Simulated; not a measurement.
# Magnetic state of CrPdO2 from several starts, part 2 of 2

A self-consistent run ends on one state, which hangs on the start. Several orders of CrPdO2 are therefore started and their energies compared.

Plane-wave spin-polarised DFT; first run at PBE with U = 3.5 eV on Cr d; each input names its own settings.

So far, largest site moment (μB): step 2 (start 1: ferro +) 2.45; step 3 (order 2, typed as antiferro q=(0,0,1/2) +−) 2.41; step 4 (order 3, typed as antiferro q=(0,1/2,1/2) +−) 2.42.

In doubt: couplings from runs with rigid moments are approximate, which bears on exchange couplings and what follows from them.

## 5. Start 4: antiferro q=(1/2,1/2,1/2) +−

Level of this step: PBE with U = 3.5 eV on Cr d; plane-wave spin-polarised DFT, collinear, default PAW files, self-consistent single point.

The density is converged from the given moments; the state reached depends on that start.

To compare like with like, the orbital state of the lowest run so far is carried over.

The cell is doubled to 8 atoms to hold this order.

This run holds the same structure in another cell (a 6.255 → 12.510 Å, b 12.510 → 12.158 Å, α 13.6 → 13.9°, β 23.8 → 13.6°, γ 27.2 → 13.6°).

Input file input.yaml:

```yaml
crystal:
  lattice:
    - [2.9441125802, 1.6997841906, 12.0387952794]
    - [0.0, 1.6997841906, 12.0387952794]
    - [1.4720562901, -0.8498920954, 12.0387952794]
  atoms:
    - { symbol: Cr, position: [0.75, 0.5, 0.5], spin: 3.0 }
    - { symbol: Cr, position: [0.25, 0.5, 0.5], spin: -3.0 }
    - { symbol: Pd, position: [0.0, 0.0, 0.0] }
    - { symbol: Pd, position: [0.5, 0.0, 0.0] }
    - { symbol: O, position: [0.555662955, 0.88867409, 0.88867409] }
    - { symbol: O, position: [0.055662955, 0.88867409, 0.88867409] }
    - { symbol: O, position: [0.944337045, 0.11132591, 0.11132591] }
    - { symbol: O, position: [0.444337045, 0.11132591, 0.11132591] }
magnetization:
  spin_polarized: true
kpoints:
  mp_grid: { grid: [5, 10, 10] }
hamiltonian:
  xc: pbe
  hubbard:
    occupation_matrices:
      a0_more:
        matrix:
          - [0.9784, 0.0, -0.0038, -0.0039, 0.0]
          - [0.0, 0.5685, 0.0, 0.0, -0.3105]
          - [-0.0038, 0.0, 0.5715, -0.3043, 0.0]
          - [-0.0039, 0.0, -0.3043, 0.7524, 0.0]
          - [0.0, -0.3105, 0.0, 0.0, 0.7406]
      a0_less:
        matrix:
          - [0.081, 0.0, 0.0003, -0.0022, 0.0]
          - [0.0, 0.19, 0.0, 0.0, 0.0793]
          - [0.0003, 0.0, 0.1848, 0.0762, 0.0]
          - [-0.0022, 0.0, 0.0762, 0.1449, 0.0]
          - [0.0, 0.0793, 0.0, 0.0, 0.1455]
    sites:
      - { site: 0, l: d, u_eff: 3.5, starting_ns: [{ spin: up, occupation_matrix: a0_more }, { spin: down, occupation_matrix: a0_less }] }
      - { site: 1, l: d, u_eff: 3.5, starting_ns: [{ spin: up, occupation_matrix: a0_less }, { spin: down, occupation_matrix: a0_more }] }
scf:
  occupations: { method: fermi_dirac, width: 0.02 }
  lower_state_search: "off"
checkpoint:
  write: ground.run
  compress: false
  write_wavefunctions: false
  write_every: 100000
```

Command:

```
> dft run input.yaml --threads 2 --pin off --max-ram 5120MiB --backend cpu --events-out ev --progress --plain --runs-dir out
```

Numbers of over 12 decimals in the logs are rounded to 6 here.

What it wrote:

```text
[...]
Crystal: 8 atoms, lattice volume = 90.370 Å³
Basis set: ecut = 420 eV, 1757 PW (Γ), FFT grids on a1−a3, a2−a3, a3
Bands: 57, of which v1, the nominal top of the filled ones, is band 44 counted from 1 (43 counted from 0)
Symmetry: 4 space group operations
k-points: 141 of 500
[...]
Starting moments: Σ|m| = 6 μB on 2 of 8 sites
[...]
Free energy (F): -22967.706107 eV
[...]
Internal energy: -22967.700425 eV  (E = F + TS)
E sigma→0 (E₀):  -22967.703266 eV
Entropy (-TS):   -0.005682 eV (-0.710 meV/atom)
Fermi energy:    13.600512 eV
[...]
--- Specified on-site occupations, and those of the state reported ---
  electrons in the specified blocks: 8.7152 specified, 8.7145 found
[...]
Occupation matrices written to <dir>
[key lines of the parts left out:]
SCF converged after 19 iterations
Magnetization: 0.0000 μB (44.0000 up, 44.0000 down)
```

Wall time 44 s (2 threads of Arm Neoverse V2, shared host); peak memory 1.2 GiB.

The run ends antiferromagnetic, with moments up to 2.44 μB, 0.976 meV an atom above the first run in free energy.

## 6. Order 5, typed as ferro +

An open shell under U can end in several orbital states, so this order is run again from the occupation matrices of the lowest run so far.

Input file input.yaml:

```yaml
crystal:
  lattice:
    - [1.4720562901, 0.8498920953, 6.0193976397]
    - [-1.4720562901, 0.8498920953, 6.0193976397]
    - [0.0, -1.6997841907, 6.0193976397]
  atoms:
    - { symbol: Cr, position: [0.5, 0.5, 0.5], spin: 3.0 }
    - { symbol: Pd, position: [0.0, 0.0, 0.0] }
    - { symbol: O, position: [0.88867409, 0.88867409, 0.88867409] }
    - { symbol: O, position: [0.11132591, 0.11132591, 0.11132591] }
magnetization:
  spin_polarized: true
kpoints:
  mp_grid: { grid: [10, 10, 10] }
hamiltonian:
  xc: pbe
  hubbard:
    occupation_matrices:
      a0_more:
        matrix:
          - [0.9784, 0.0, -0.0038, -0.0039, 0.0]
          - [0.0, 0.5685, 0.0, 0.0, -0.3105]
          - [-0.0038, 0.0, 0.5715, -0.3043, 0.0]
          - [-0.0039, 0.0, -0.3043, 0.7524, 0.0]
          - [0.0, -0.3105, 0.0, 0.0, 0.7406]
      a0_less:
        matrix:
          - [0.081, 0.0, 0.0003, -0.0022, 0.0]
          - [0.0, 0.19, 0.0, 0.0, 0.0793]
          - [0.0003, 0.0, 0.1848, 0.0762, 0.0]
          - [-0.0022, 0.0, 0.0762, 0.1449, 0.0]
          - [0.0, 0.0793, 0.0, 0.0, 0.1455]
    sites:
      - { site: 0, l: d, u_eff: 3.5, starting_ns: [{ spin: up, occupation_matrix: a0_more }, { spin: down, occupation_matrix: a0_less }] }
scf:
  occupations: { method: fermi_dirac, width: 0.02 }
  lower_state_search: "off"
checkpoint:
  write: ground.run
  compress: false
  write_wavefunctions: false
  write_every: 100000
```

What it wrote:

```text
[...]
Crystal: 4 atoms, lattice volume = 45.185 Å³
Basis set: ecut = 420 eV, 885 PW (Γ), FFT grids on a1−a3, a2−a3, a3
Bands: 29, of which v1, the nominal top of the filled ones, is band 22 counted from 1 (21 counted from 0)
Symmetry: 4 space group operations
k-points: 282 of 1000
[...]
Starting moments: Σ|m| = 3 μB on 1 of 4 sites
[...]
Free energy (F): -11483.856956 eV
[...]
Internal energy: -11483.855095 eV  (E = F + TS)
E sigma→0 (E₀):  -11483.856026 eV
Entropy (-TS):   -0.001861 eV (-0.465 meV/atom)
Fermi energy:    13.630076 eV
[...]
--- Specified on-site occupations, and those of the state reported ---
  electrons in the specified blocks: 4.3576 specified, 4.3601 found
[...]
Occupation matrices written to <dir>
[key lines of the parts left out:]
SCF converged after 18 iterations
Magnetization: 2.8313 μB (23.4157 up, 20.5843 down)
```

Run time: 35 s. Hardware: 2 threads; peak memory 0.82 GiB; 68 s of CPU time.

The run ends ferromagnetic, with moments up to 2.45 μB.

It ends on the same state as the earlier run of this order.

## 7. Ranking

Lowest of the starts tried; no proof of the ground state. Ranking, by row:

```csv
typed order,final state,order kept,energy over the lowest (meV an atom),energy (meV a magnetic atom),largest moment (μB),net moment (μB a cell),atoms
"antiferro q=(0,0,1/2) +-",antiferromagnetic,yes,0,0,2.412,0,8
ferro +,ferromagnetic,yes,0.086,0.343,2.446,2.831,4
"antiferro q=(0,1/2,1/2) +-",antiferromagnetic,yes,0.453,1.811,2.415,0,8
"antiferro q=(1/2,1/2,1/2) +-",antiferromagnetic,yes,1.062,4.246,2.443,0,8
```

## 8. Do the couplings give these energies?

Couplings from a run on the lowest state (rigid moments), for some of the shells:

```csv
pair,distance (Å),mean J (meV),range within the shell (meV)
Cr–Cr,2.94,0.174,0.31
Cr–Cr,5.10,0.00320,0.016
Cr–Cr,5.89,-0.107,0.020
Cr–Cr,6.25,0.140,0
Cr–Cr,6.91,-0.110,0.024
Cr–Cr,7.51,0.0250,0.012
Cr–Cr,7.79,0.0477,0.019
Cr–Cr,8.59,-0.0113,0
```

With E = −Σ J e·e over ordered pairs, summed pair by pair out to 11.78 Å, the orders cost (meV a magnetic atom):

```
                 typed order  self-consistent  from the couplings
    antiferro q=(0,0,1/2) +-              0.0                 0.0
                     ferro +              0.3                -1.1
  antiferro q=(0,1/2,1/2) +-              1.8                 3.2
antiferro q=(1/2,1/2,1/2) +-              4.2                -0.3
```

## 9. Summary of results

```yaml
lowest_state_found: antiferromagnetic (typed antiferro q=(0,0,1/2) +−)
largest_site_moment_in_that_state: 2.41 μB
net_moment_a_cell_in_that_state: 0 μB
next_state: ferromagnetic, 0.343 meV a magnetic atom higher
```

What this shows: Of the runs that finished, the antiferromagnetic state from the start «antiferro q=(0,0,1/2) +−» lies lowest, with moments up to 2.41 μB, 0.34 meV a magnetic atom below the next, a ferromagnetic state. The two lowest states lie so close that the mesh, the functional or spin–orbit coupling could swap them. The moments on Cr change by no more than 2 % between the orders, so they keep their size. A coupling run on the lowest state with moments reads a negative rotation (-2.9 meV a cell at q = (0.08, 0.08, 0.17) of its cell, a point of a coarse mesh), so another order, collinear or not, may lie lower; for orders in the ranking the self-consistent energies outweigh this reading. The couplings rank the orders otherwise than the self-consistent runs; why was not tested. The smearing matters: by the energies extrapolated to zero width, «ferro +» would come first. These are free energies at a smearing of 0.02 eV.

To bear in mind: Only free energies at a smearing of 0.02 eV are compared; with states at the Fermi level the differences shift at zero width. Only the starts of this study were tried, which is no proof of the ground state: further patterns and wavevectors are not in the ranking. Computed site moments are spin alone, inside a sphere; measured ones hold the orbital part as well. The cell is a computed entry of a database, at its computed volume; whether it is the phase that this substance takes at low temperature was not checked, so the results belong to this structure alone. The program's own search for lower states was off in the run that this rests on. This state has no gap, for one spin at least. Whether the real crystal is a metal was not checked: correlation or a distortion that this level or cell lacks can open a gap in such compounds, and a U can create order in a metal.

Computed beside measured:

| quantity | measured | PBE with U = 3.5 eV on Cr d |
| --- | --- | --- |
| moment (Cr) (μB) | 2.2 | 2.41 (+9.7 %) |

Measured values from arxiv:1403.2804 (2014).

**Verdict.** The moment is off by +9.7 %. No cell relaxation is part of this session.

[Logs and program files are shortened in this print: banners, set-up blocks, solver, clock and traceback lines can be left out without a mark of their own.]

[Logs are printed without paths, hosts, clocks, repeated set-up lines and the standing remarks that a program may print on its own settings, such as how far it seeks lower states.]

[Hosts, paths, dates, database ids (printed as entryN), source tags and the programs' standing remarks are cut or masked in the printed files.]

[Where a cell is said to come from a database of computed structures, the database is the Materials Project.]
